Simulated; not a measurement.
# F_O (0) in a 72-atom cell of LaOF (P4/nmm)

One charge state (0) of a antisite in LaOF (P4/nmm), run in a cell of 72 host atoms with 1 O taken out and 1 F put in.

Main program and level: unnamed code; plane-wave PAW DFT, PBEsol and r2SCAN; relaxation and single points of a defect supercell.

## Step 1: The starting structure

The cell holds 72 atoms: 24 La, 23 O and 25 F. Its edges and angles: a = 9.034 Å, b = 11.427 Å, c = 11.556 Å, α = 90.0°, β = 90.0°, γ = 108.4°. It derives from LaOF (space group P4/nmm). Nearest the centre at fractional (0.667, 0.667, 0.250): F45 at 0.00 Å, La39 at 2.37 Å, La42 at 2.37 Å, La41 at 2.37 Å, La38 at 2.37 Å, O46 at 2.86 Å, O12 at 2.86 Å, O48 at 2.86 Å.

Known beforehand: the electronic dielectric constant, (3.78, 3.78, 3.33), and the static one, (17.99, 17.99, 12.96), computed on the host (DFPT, PBEsol, on the r2SCAN cell), and a cell off the functional's own equilibrium shifts the ionic part.

The cell's shortest repeat is 9.0 Å.

The total moment is held at 1 μB.

## Step 2: Geometry, PBEsol

Random displacements of about 0.05 Å break the site symmetry at the start, so that the relaxation can reach a distorted minimum if there is one. Forces are taken at one point at (¼, ¼, ¼). The electron count is odd, so at least one spin is unpaired; this run locks the moment at 1 μB.

Contents of q0_M1.relax/input.yaml:

```yaml
crystal:
  lattice:
    - [8.08045284, 4.04022642, 0.0]
    - [-8.08045284, 8.08045284, 0.0]
    - [0.0, 0.0, 11.55571161]
  atoms:
    - { symbol: La, position: [0.16666667, 0.41666667, 0.35805185] }
    - { symbol: La, position: [0.5, 0.25, 0.35805185] }
    - { symbol: La, position: [0.83333333, 0.08333333, 0.35805185] }
    - { symbol: La, position: [0.16666667, 0.16666667, 0.14194815] }
    - { symbol: La, position: [0.5, 0.0, 0.14194815] }
    - { symbol: La, position: [0.83333333, 0.33333333, 0.14194815] }
    - { symbol: O, position: [0.0, 0.0, 0.25] }
    - { symbol: O, position: [0.33333333, 0.33333333, 0.25] }
    - { symbol: O, position: [0.66666667, 0.16666667, 0.25] }
    - { symbol: O, position: [0.0, 0.25, 0.25] }
    - { symbol: O, position: [0.33333333, 0.08333333, 0.25] }
    - { symbol: O, position: [0.66666667, 0.41666667, 0.25] }
    - { symbol: F, position: [0.0, 0.25, 0.0] }
    - { symbol: F, position: [0.33333333, 0.08333333, 0.0] }
    - { symbol: F, position: [0.66666667, 0.41666667, 0.0] }
    - { symbol: F, position: [0.0, 0.0, 0.0] }
    - { symbol: F, position: [0.33333333, 0.33333333, 0.0] }
    - { symbol: F, position: [0.66666667, 0.16666667, 0.0] }
    - { symbol: La, position: [0.16666667, 0.41666667, 0.85805185] }
    - { symbol: La, position: [0.5, 0.25, 0.85805185] }
    - { symbol: La, position: [0.83333333, 0.08333333, 0.85805185] }
    - { symbol: La, position: [0.16666667, 0.16666667, 0.64194815] }
    - { symbol: La, position: [0.5, 0.0, 0.64194815] }
    - { symbol: La, position: [0.83333333, 0.33333333, 0.64194815] }
    - { symbol: O, position: [0.0, 0.0, 0.75] }
    - { symbol: O, position: [0.33333333, 0.33333333, 0.75] }
    - { symbol: O, position: [0.66666667, 0.16666667, 0.75] }
    - { symbol: O, position: [0.0, 0.25, 0.75] }
    - { symbol: O, position: [0.33333333, 0.08333333, 0.75] }
    - { symbol: O, position: [0.66666667, 0.41666667, 0.75] }
    - { symbol: F, position: [0.0, 0.25, 0.5] }
    - { symbol: F, position: [0.33333333, 0.08333333, 0.5] }
    - { symbol: F, position: [0.66666667, 0.41666667, 0.5] }
    - { symbol: F, position: [0.0, 0.0, 0.5] }
    - { symbol: F, position: [0.33333333, 0.33333333, 0.5] }
    - { symbol: F, position: [0.66666667, 0.16666667, 0.5] }
    - { symbol: La, position: [0.16666667, 0.91666667, 0.35805185] }
    - { symbol: La, position: [0.5, 0.75, 0.35805185] }
    - { symbol: La, position: [0.83333333, 0.58333333, 0.35805185] }
    - { symbol: La, position: [0.16666667, 0.66666667, 0.14194815] }
    - { symbol: La, position: [0.5, 0.5, 0.14194815] }
    - { symbol: La, position: [0.83333333, 0.83333333, 0.14194815] }
    - { symbol: O, position: [0.0, 0.5, 0.25] }
    - { symbol: O, position: [0.33333333, 0.83333333, 0.25] }
    - { symbol: F, position: [0.66666667, 0.66666667, 0.25] }
    - { symbol: O, position: [0.0, 0.75, 0.25] }
    - { symbol: O, position: [0.33333333, 0.58333333, 0.25] }
    - { symbol: O, position: [0.66666667, 0.91666667, 0.25] }
    - { symbol: F, position: [0.0, 0.75, 0.0] }
    - { symbol: F, position: [0.33333333, 0.58333333, 0.0] }
    - { symbol: F, position: [0.66666667, 0.91666667, 0.0] }
    - { symbol: F, position: [0.0, 0.5, 0.0] }
    - { symbol: F, position: [0.33333333, 0.83333333, 0.0] }
    - { symbol: F, position: [0.66666667, 0.66666667, 0.0] }
    - { symbol: La, position: [0.16666667, 0.91666667, 0.85805185] }
    - { symbol: La, position: [0.5, 0.75, 0.85805185] }
    - { symbol: La, position: [0.83333333, 0.58333333, 0.85805185] }
    - { symbol: La, position: [0.16666667, 0.66666667, 0.64194815] }
    - { symbol: La, position: [0.5, 0.5, 0.64194815] }
    - { symbol: La, position: [0.83333333, 0.83333333, 0.64194815] }
    - { symbol: O, position: [0.0, 0.5, 0.75] }
    - { symbol: O, position: [0.33333333, 0.83333333, 0.75] }
    - { symbol: O, position: [0.66666667, 0.66666667, 0.75] }
    - { symbol: O, position: [0.0, 0.75, 0.75] }
    - { symbol: O, position: [0.33333333, 0.58333333, 0.75] }
    - { symbol: O, position: [0.66666667, 0.91666667, 0.75] }
    - { symbol: F, position: [0.0, 0.75, 0.5] }
    - { symbol: F, position: [0.33333333, 0.58333333, 0.5] }
    - { symbol: F, position: [0.66666667, 0.91666667, 0.5] }
    - { symbol: F, position: [0.0, 0.5, 0.5] }
    - { symbol: F, position: [0.33333333, 0.83333333, 0.5] }
    - { symbol: F, position: [0.66666667, 0.66666667, 0.5] }
  host:
    repeats: [1, 2, 2]
    atoms:
      - { symbol: La, position: [0.16666667, 0.83333333, 0.71610369] }
      - { symbol: La, position: [0.5, 0.5, 0.71610369] }
      # ... 16 more atoms of the perfect host
basis:
  ecutwfc: 420
  xc_grid: 2
hamiltonian:
  xc: pbesol
kpoints:
  mp_grid: { grid: [1, 1, 1], shift: [0.25, 0.25, 0.25] }
magnetization:
  spin_polarized: true
  initial_magnetization: 1
  spin_locking: { lock_magnetization: hard }
scf:
  occupations: { method: fixed }
  max_iter: 100
output:
  forces: true
  charged_corrections:
    epsilon: [3.78, 3.78, 3.33]
    static_epsilon: [17.99, 17.99, 12.96]
    defect_position: [0.666667, 0.666667, 0.25]
relax:
  f_tol: 0.02
  max_steps: 80
  random_displacement: { amplitude: 0.05, seed: 1412 }
checkpoint:
  write: "../q0_M1.relax.run"
  compress: false
  write_wavefunctions: true
  write_every: 100000
```

The run is started by

```sh
$ dft run input.yaml --threads 4 --pin off --max-ram 7536MiB --backend cpu --events-out ev --progress --plain --runs-dir out
```

Numbers of over 12 decimals in the logs are rounded to 6 here.

What it wrote:

```text
[... repeated set-up lines and file paths are left out, and long positions are rounded to six places ...]
Engine: dft, x86_64-unknown-linux-gnu
Pseudopotentials: kind: paw
Pseudopotential: La, paw, valence charge 11, recommended cutoff 420 eV (normal), La.paw
Pseudopotential: O, paw, valence charge 6, recommended cutoff 420 eV (normal), O.paw
Pseudopotential: F, paw, valence charge 7, recommended cutoff 420 eV (normal), F.paw
Functional definition: PBEsol
  exchange = pbesol_x
  correlation = pbesol_c
Crystal: 72 atoms, lattice volume = 1131.773 Å³
Basis set: ecut = 420 eV, 22109 PW (Γ), exchange–correlation on 128×160×160 points (8 copies of the dense FFT grid, shifted against one another)
Bands: 361, of which v1, the nominal top of the filled ones, is band 289 counted from 1 (288 counted from 0)
Symmetry: 1 space group operations
k-points: 1
Non-local potential: La, projectors of the file, l = 0: 3, l = 1: 2, l = 2: 2, l = 3: 3
Non-local potential: O, projectors of the file, l = 0: 2, l = 1: 2, l = 2: 1
Non-local potential: F, projectors of the file, l = 0: 2, l = 1: 2, l = 2: 1
PAW form: soft (Blöchl's): semilocal exchange-correlation on the pseudo side does not see the compensation charge
PAW frozen core: La, regenerated for the run's functional, and the local potential with it (the file was generated under x = pbe(κ = 0.804, μ = 0.219515), c = pbe(β = 0.066725))
PAW frozen core: O, regenerated for the run's functional, and the local potential with it (the file was generated under x = pbe(κ = 0.804, μ = 0.219515), c = pbe(β = 0.066725))
PAW frozen core: F, regenerated for the run's functional, and the local potential with it (the file was generated under x = pbe(κ = 0.804, μ = 0.219515), c = pbe(β = 0.066725))
PAW one-centre angular grid: La, 590 points (default); XC on 64 Gauss nodes
PAW one-centre angular grid: O, 110 points (default); XC on 64 Gauss nodes
PAW one-centre angular grid: F, 110 points (default); XC on 64 Gauss nodes
Initial density: superposition of atomic densities (chi_scale 0.1, normalization cell, long waves kept (reshape's long-wave potential 0.27 eV rms))
Starting moments: Σ|m| = 1 μB on 72 of 72 sites
Initial wavefunctions: pseudopotential atomic-orbital guess
Functional: x = pbesol(κ = 0.804, μ = 0.123457), c = pbesol(β = 0.046)
SCF iter   1: F=—  HF=-181130.836246 eV  |F-HF|=—  |Δ(HF+E_count)|=         —  Δρ=2.36e-1 (↑2.36e-1 ↓2.35e-1)  dr2=4.19e3  dr2_m=3.10e-2  M=1.000 μB ∫|m|=1.039 μB  β_m=0.30  ethr=3.10e-3  ⟨swp⟩=3.0  Hψ=2595  notcnv=0  defer=51
preconditioner: auto → Resta (q_TF=auto, 2.439 Å⁻¹)  ε∞=6.8  [insulator: Δε(μ)=0.006 eV  Ē_g=10.570 eV  n_scr=286 (ndim 8)  ℏωp=25.4 eV  f_vac=0.000  ε∞_Penn≈6.8]
spin=Collinear: Resta preconditioning applied to the charge; magnetization (m = ρ↑ − ρ↓) channel mixes plain (no charge-response kernel on spin).
SCF iter   2: F=—  HF=-181000.809737 eV  |F-HF|=—  |Δ(HF+E_count)|=    1.30e2  Δρ=7.60e-2 (↑7.60e-2 ↓7.60e-2)  dr2=2.05e2  dr2_m=2.60e-1  M=1.000 μB ∫|m|=1.064 μB  β_m=0.27  ethr=3.10e-3  ⟨swp⟩=20.5  Hψ=6957  notcnv=0  defer=139
SCF iter   3: F=—  HF=-180960.951188 eV  |F-HF|=—  |Δ(HF+E_count)|=    3.99e1  Δρ=4.38e-2 (↑4.38e-2 ↓4.37e-2)  dr2=8.63e1  dr2_m=9.09e-2  M=1.000 μB ∫|m|=1.056 μB  β_m=0.64  ethr=3.10e-3  ⟨swp⟩=11.0  Hψ=3024  notcnv=0  defer=142
SCF iter   4: F=—  HF=-180933.770226 eV  |F-HF|=—  |Δ(HF+E_count)|=    2.72e1  Δρ=2.78e-2 (↑2.78e-2 ↓8.92e-3)  dr2=2.22e1  dr2_m=1.67e0  M=1.000 μB ∫|m|=1.118 μB  β_m=0.62  ethr=3.10e-3  ⟨swp⟩=13.0  Hψ=4515  notcnv=0  defer=142
SCF iter   5: F=—  HF=-180931.321893 eV  |F-HF|=—  |Δ(HF+E_count)|=    2.45e0  Δρ=1.36e-2 (↑1.36e-2 ↓5.25e-3)  dr2=6.96e0  dr2_m=3.79e-1  M=1.000 μB ∫|m|=1.042 μB  β_m=0.57  ethr=3.10e-3  ⟨swp⟩=10.0  Hψ=2787  notcnv=0  defer=140
SCF iter   6: F=—  HF=-180930.733788 eV  |F-HF|=—  |Δ(HF+E_count)|=   5.88e-1  Δρ=1.48e-2 (↑1.48e-2 ↓5.47e-3)  dr2=7.55e0  dr2_m=3.84e-1  M=1.000 μB ∫|m|=1.093 μB  β_m=0.70  ethr=1.21e-3  ⟨swp⟩=9.5  Hψ=1866  notcnv=0  defer=138
SCF iter   7: F=—  HF=-180930.365658 eV  |F-HF|=—  |Δ(HF+E_count)|=   3.68e-1  Δρ=8.08e-3 (↑8.08e-3 ↓5.90e-3)  dr2=2.97e0  dr2_m=1.10e-1  M=1.000 μB ∫|m|=1.045 μB  β_m=0.63  ethr=1.21e-3  ⟨swp⟩=11.0  Hψ=2598  notcnv=0  defer=139
SCF iter   8: F=—  HF=-180929.911504 eV  |F-HF|=—  |Δ(HF+E_count)|=   4.54e-1  Δρ=5.13e-3 (↑5.13e-3 ↓3.80e-3)  dr2=1.20e0  dr2_m=6.00e-2  M=1.000 μB ∫|m|=1.051 μB  β_m=0.78  ethr=5.15e-4  ⟨swp⟩=6.5  Hψ=759  notcnv=0  defer=142
SCF iter   9: F=—  HF=-180929.720531 eV  |F-HF|=—  |Δ(HF+E_count)|=   1.91e-1  Δρ=3.27e-3 (↑3.27e-3 ↓2.30e-3)  dr2=4.55e-1  dr2_m=2.23e-2  M=1.000 μB ∫|m|=1.048 μB  β_m=0.75  ethr=2.08e-4  ⟨swp⟩=9.5  Hψ=1260  notcnv=0  defer=140
SCF iter  10: F=—  HF=-180929.635779 eV  |F-HF|=—  |Δ(HF+E_count)|=   8.48e-2  Δρ=1.68e-3 (↑1.68e-3 ↓6.82e-4)  dr2=9.63e-2  dr2_m=6.07e-3  M=1.000 μB ∫|m|=1.046 μB  β_m=0.80  ethr=7.88e-5  ⟨swp⟩=6.5  Hψ=1185  notcnv=0  defer=141
SCF iter  11: F=—  HF=-180929.622417 eV  |F-HF|=—  |Δ(HF+E_count)|=   1.34e-2  Δρ=7.61e-4 (↑7.61e-4 ↓5.90e-4)  dr2=2.05e-2  dr2_m=6.82e-4  M=1.000 μB ∫|m|=1.040 μB  β_m=0.74  ethr=1.67e-5  ⟨swp⟩=10.0  Hψ=1332  notcnv=0  defer=141
SCF iter  12: F=—  HF=-180929.619472 eV  |F-HF|=—  |Δ(HF+E_count)|=   2.94e-3  Δρ=3.12e-4 (↑3.12e-4 ↓1.96e-4)  dr2=4.97e-3  dr2_m=1.82e-4  M=1.000 μB ∫|m|=1.040 μB  β_m=0.87  ethr=3.56e-6  ⟨swp⟩=6.0  Hψ=1178  notcnv=0  defer=141
SCF iter  13: F=—  HF=-180929.619929 eV  |F-HF|=—  |Δ(HF+E_count)|=   4.57e-4  Δρ=2.14e-4 (↑2.14e-4 ↓1.75e-4)  dr2=1.63e-3  dr2_m=4.20e-5  M=1.000 μB ∫|m|=1.039 μB  β_m=0.78  ethr=8.62e-7  ⟨swp⟩=6.5  Hψ=1255  notcnv=0  defer=141
SCF iter  14: F=—  HF=-180929.619854 eV  |F-HF|=—  |Δ(HF+E_count)|=   7.52e-5  Δρ=8.50e-5 (↑8.50e-5 ↓6.73e-5)  dr2=4.06e-4  dr2_m=5.85e-6  M=1.000 μB ∫|m|=1.039 μB  β_m=0.80  ethr=2.82e-7  ⟨swp⟩=4.5  Hψ=1241  notcnv=0  defer=141
SCF iter  15: F=—  HF=-180929.619880 eV  |F-HF|=—  |Δ(HF+E_count)|=   2.60e-5  Δρ=6.36e-5 (↑6.36e-5 ↓4.78e-5)  dr2=1.67e-4  dr2_m=5.10e-6  M=1.000 μB ∫|m|=1.039 μB  β_m=0.71  ethr=7.04e-8  ⟨swp⟩=4.5  Hψ=1177  notcnv=0  defer=141
SCF iter  16: F=—  HF=-180929.619881 eV  |F-HF|=—  |Δ(HF+E_count)|=   1.12e-6  Δρ=2.61e-5 (↑2.61e-5 ↓1.37e-5)  dr2=4.33e-5  dr2_m=1.48e-6  M=1.000 μB ∫|m|=1.039 μB  β_m=0.86  ethr=2.89e-8  ⟨swp⟩=2.5  Hψ=1138  notcnv=0  defer=141
SCF iter  17: F=—  HF=-180929.619891 eV  |F-HF|=—  |Δ(HF+E_count)|=   1.01e-5  Δρ=2.08e-5 (↑2.08e-5 ↓1.89e-5)  dr2=1.75e-5  dr2_m=1.82e-7  M=1.000 μB ∫|m|=1.039 μB  β_m=0.76  ethr=7.50e-9  ⟨swp⟩=3.5  Hψ=1171  notcnv=0  defer=141
[...]
[... the SCF cycles and remarks between the steps are left out from here to the last step ...]
relax step   2: F+E_penalty+E_count = -180930.12684311 eV  Δ(F+E_penalty+E_count) = -5.070e-1 eV  max|allowed force component| = 2.198e0 eV/Å  Δτ_max = 0.1925 Å  (8 SCF iters, dr2 threshold 1.00e-4 eV, accepted)
relax step   3: F+E_penalty+E_count = -180930.75592825 eV  Δ(F+E_penalty+E_count) = -6.291e-1 eV  max|allowed force component| = 2.863e-1 eV/Å  Δτ_max = 0.1230 Å  (7 SCF iters, dr2 threshold 1.00e-4 eV, accepted)
relax step   4: F+E_penalty+E_count = -180930.36923147 eV  Δ(F+E_penalty+E_count) = +3.867e-1 eV  max|allowed force component| = 1.001e0 eV/Å  Δτ_max = 0.1759 Å  (10 SCF iters, dr2 threshold 5.12e-6 eV, rejected (line search))
relax step   5: F+E_penalty+E_count = -180930.81056511 eV  Δ(F+E_penalty+E_count) = -5.464e-2 eV  max|allowed force component| = 1.118e-1 eV/Å  Δτ_max = 0.0344 Å  (12 SCF iters, accepted)
relax step   6: F+E_penalty+E_count = -180930.82221464 eV  Δ(F+E_penalty+E_count) = -1.165e-2 eV  max|allowed force component| = 2.003e-1 eV/Å  Δτ_max = 0.0169 Å  (8 SCF iters, dr2 threshold 7.82e-7 eV, accepted)
relax step   7: F+E_penalty+E_count = -180930.36176749 eV  Δ(F+E_penalty+E_count) = +4.604e-1 eV  max|allowed force component| = 1.054e0 eV/Å  Δτ_max = 0.1500 Å  (9 SCF iters, dr2 threshold 6.13e-6 eV, rejected (line search))
relax step   8: F+E_penalty+E_count = -180930.85072244 eV  Δ(F+E_penalty+E_count) = -2.851e-2 eV  max|allowed force component| = 1.486e-1 eV/Å  Δτ_max = 0.0207 Å  (11 SCF iters, accepted)
relax step   9: F+E_penalty+E_count = -180930.77398145 eV  Δ(F+E_penalty+E_count) = +7.674e-2 eV  max|allowed force component| = 6.266e-1 eV/Å  Δτ_max = 0.0734 Å  (7 SCF iters, dr2 threshold 1.21e-5 eV, rejected (line search))
relax step  10: F+E_penalty+E_count = -180930.86346046 eV  Δ(F+E_penalty+E_count) = -1.274e-2 eV  max|allowed force component| = 3.881e-2 eV/Å  Δτ_max = 0.0212 Å  (10 SCF iters, accepted)
relax step  11: F+E_penalty+E_count = -180930.86493193 eV  Δ(F+E_penalty+E_count) = -1.471e-3 eV  max|allowed force component| = 3.657e-2 eV/Å  Δτ_max = 0.0103 Å  (7 SCF iters, accepted)
SCF iter   1: F=—  HF=-180930.865298 eV  |F-HF|=—  |Δ(HF+E_count)|=         —  Δρ=1.23e-4 (↑1.23e-4 ↓1.17e-4)  dr2=4.86e-4  dr2_m=1.38e-6  M=1.000 μB ∫|m|=1.022 μB  β_m=0.30  ethr=1.47e-6  ⟨swp⟩=4.0  Hψ=1281  notcnv=0  defer=141
SCF iter   2: F=—  HF=-180930.865218 eV  |F-HF|=—  |Δ(HF+E_count)|=   7.96e-5  Δρ=8.28e-5 (↑8.28e-5 ↓7.94e-5)  dr2=2.29e-4  dr2_m=5.49e-7  M=1.000 μB ∫|m|=1.022 μB  β_m=0.60  ethr=8.42e-8  ⟨swp⟩=1.5  Hψ=773  notcnv=0  defer=109
SCF iter   3: F=—  HF=-180930.865148 eV  |F-HF|=—  |Δ(HF+E_count)|=   7.02e-5  Δρ=1.63e-5 (↑1.63e-5 ↓1.59e-5)  dr2=9.08e-6  dr2_m=3.49e-8  M=1.000 μB ∫|m|=1.022 μB  β_m=0.57  ethr=3.96e-8  ⟨swp⟩=2.5  Hψ=1144  notcnv=0  defer=110
SCF iter   4: F=—  HF=-180930.865510 eV  |F-HF|=—  |Δ(HF+E_count)|=   3.62e-4  Δρ=6.62e-6 (↑6.62e-6 ↓6.44e-6)  dr2=1.39e-6  dr2_m=8.65e-9  M=1.000 μB ∫|m|=1.022 μB  β_m=0.67  ethr=1.57e-9  ⟨swp⟩=2.0  Hψ=1143  notcnv=0  defer=108
SCF iter   5: F=—  HF=-180930.865510 eV  |F-HF|=—  |Δ(HF+E_count)|=   4.39e-9  Δρ=1.83e-6 (↑1.83e-6 ↓1.76e-6)  dr2=2.16e-7  dr2_m=1.14e-9  M=1.000 μB ∫|m|=1.022 μB  β_m=0.75  ethr=2.40e-10  ⟨swp⟩=2.5  Hψ=1088  notcnv=0  defer=108
SCF iter   6: F=-180930.865510 eV  HF=-180930.865510 eV  |F-HF|=2.97e-9  |Δ(HF+E_count)|=   2.49e-8  Δρ=7.83e-7 (↑7.83e-7 ↓7.73e-7)  dr2=3.06e-8  dr2_m=7.30e-11  M=1.000 μB ∫|m|=1.022 μB  ethr=1.73e-11  ⟨swp⟩=4.0  Hψ=1886  notcnv=0
SCF 12 converged in 6 iterations: F = -180930.865510 eV  dr2 = 3.06e-8
relax step  12: F+E_penalty+E_count = -180930.86550987 eV  Δ(F+E_penalty+E_count) = -5.779e-4 eV  max|allowed force component| = 1.877e-2 eV/Å  Δτ_max = 0.0031 Å  (6 SCF iters, accepted)
NSCF: frozen V_eff on 1 k-points
the band table was solved once a step of the walk had ended and its energy, with any forces and stress, was formed, with the checks that follow a solve (3809 applications of the Hamiltonian). They found nothing against the state; [...]
SCF converged after 6 iterations
Stability checked in part: among states of this total moment the steps that led to this state did not find it unstable. No probe was made; neither looks for a lower state of another moment (fixed_total_moment; see scf.lower_state_search)
Magnetization: 1.0000 μB (289.0000 up, 288.0000 down)
Absolute magnetization: 1.0243 μB (∫|ρ↑−ρ↓|, with the PAW one-centre terms)
Spin contamination: 0.0012 ħ² per cell (⟨S²⟩ above its minimum at these occupations)
Per-site moments (μB) at R_I (Å): [(0.036988, 0.980986), (0.035582, 0.982474), (0.000862826, 0.972875), [... 69 left out ...]
Free energy (F): -180930.865510 eV
Harris-Foulkes:  -180930.865510 eV  (|F-HF|=2.97e-9)
Internal energy: -180930.865510 eV  (E = F + TS)
E sigma→0 (E₀):  -180930.865510 eV
Fermi energy:    12.442421 (↑ 12.442421, ↓ 8.185825) eV
--- Per-component energies (eV) ---
  E_band       = -1024.905719
  E_kinetic    = 13829.418837
  E_local      = -29421.559573  (includes V_loc(G=0)·N_el)
  E_nonlocal   = 5311.777308
  E_hartree    = 10786.866417
  E_xc         = -6997.412190
  E_vxc        = -8265.786522  (∫ρ·V_xc dr)
  E_paw        = -136254.058117  (= ΣΔE_a)
  E_vpaw       = -4052.596887  (= ΣTr[D̂ρ^β])
  E_aug_tail   = 0.106727  (compensation charges beyond the density's cutoff)
  E_ewald      = -38191.945834
  E_core_change = 5.940915  (= ΣΔE_core)
  E_smearing   = -0.000000  (= −TS)
  E_closure    = -0.000000  (closes the sum)
  Σ components = -180930.865510   (vs F -180930.865510, Δ=0.00e0)
--- Forces (eV/Å), atoms counted from 1 ---
  atom   1  La    -0.01082495     0.00438264    -0.00162041
  atom   2  La     0.00421038    -0.00485078     0.00096431
  [... 9 atoms left out ...]
  atom  12  O     -0.00303510    -0.00250418    -0.00619624
  [... 25 atoms left out ...]
  atom  38  La    -0.01490386    -0.00723788    -0.00341026
  atom  39  La     0.00803945     0.00661934    -0.00091677
  [... 1 atom left out ...]
  atom  41  La     0.00095457    -0.00864041    -0.00369492
  atom  42  La    -0.00147494     0.00883955     0.00097539
  [... 2 atoms left out ...]
  atom  45  F      0.00275963    -0.00396251    -0.00314016
  atom  46  O     -0.00200281     0.00055735    -0.00358870
  atom  47  O      0.01114307     0.00194893     0.00424839
  atom  48  O     -0.00255840    -0.00041281    -0.00221022
  [... 5 atoms left out ...]
  atom  54  F     -0.00035007    -0.00109320    -0.00458465
  [... 18 atoms left out ...]
  max |Σ_I F_I| component: 1.01e-4 eV/Å
--- Band table (eV) ---
  k-point 0 ↑: bands = ["-21.4428", "-21.3676", "-21.3456", "-21.2916", [... 353 left out ...] "13.7461", "13.7504", "13.7523", "13.7560"]
  k-point 0 ↓: bands = ["-21.4309", "-21.3417", "-21.3133", "-21.2788", [... 353 left out ...] "13.7552", "13.7586", "13.7642", "13.7665"]
--- Relaxed structure (12 steps of the walk, 9 accepted, 0 SCFs on fresh bases) ---
  F+E_penalty+E_count = -180930.86550987 eV   max|allowed force component| = 1.877e-2 eV/Å
  atoms:
    - { symbol: La, position: [0.174358, 0.417844, 0.359147] }
    - { symbol: La, position: [0.500815, 0.254271, 0.358964] }
    [... 9 atoms left out ...]
    - { symbol: O, position: [0.672158, 0.418045, 0.244908] }
    [... 25 atoms left out ...]
    - { symbol: La, position: [0.491277, 0.748206, 0.363426] }
    - { symbol: La, position: [0.835226, 0.576943, 0.363372] }
    [... 1 atom left out ...]
    - { symbol: La, position: [0.493473, 0.492904, 0.141585] }
    - { symbol: La, position: [0.841088, 0.842131, 0.137503] }
    [... 2 atoms left out ...]
    - { symbol: F, position: [0.670365, 0.670420, 0.245440] }
    - { symbol: O, position: [-0.008402, 0.748663, 0.250603] }
    - { symbol: O, position: [0.334288, 0.587120, 0.244122] }
    - { symbol: O, position: [0.665576, 0.911256, 0.250816] }
    [... 5 atoms left out ...]
    - { symbol: F, position: [0.667004, 0.667457, 0.005623] }
    [... 18 atoms left out ...]
```

Wall time 8.3 min (4 threads of Intel Xeon Platinum 8259CL at 2.50GHz (Skylake/Cascade Lake), shared host); peak memory 4.4 GiB; 32 min of CPU time.

[end of part 1 of 3]

[Logs are printed without paths, hosts, clocks, repeated set-up lines and the standing remarks that a program may print on its own settings, such as how far it seeks lower states.]

[Hosts, paths, dates, database ids (printed as entryN), source tags and the programs' standing remarks are cut or masked in the printed files.]

[A defect's name tells the site on which it was built; relaxed atoms can leave that site.]

[For some hosts the program warned that the k-mesh of the response run may be too coarse for force constants and the static dielectric constant; such warnings are not shown here.]
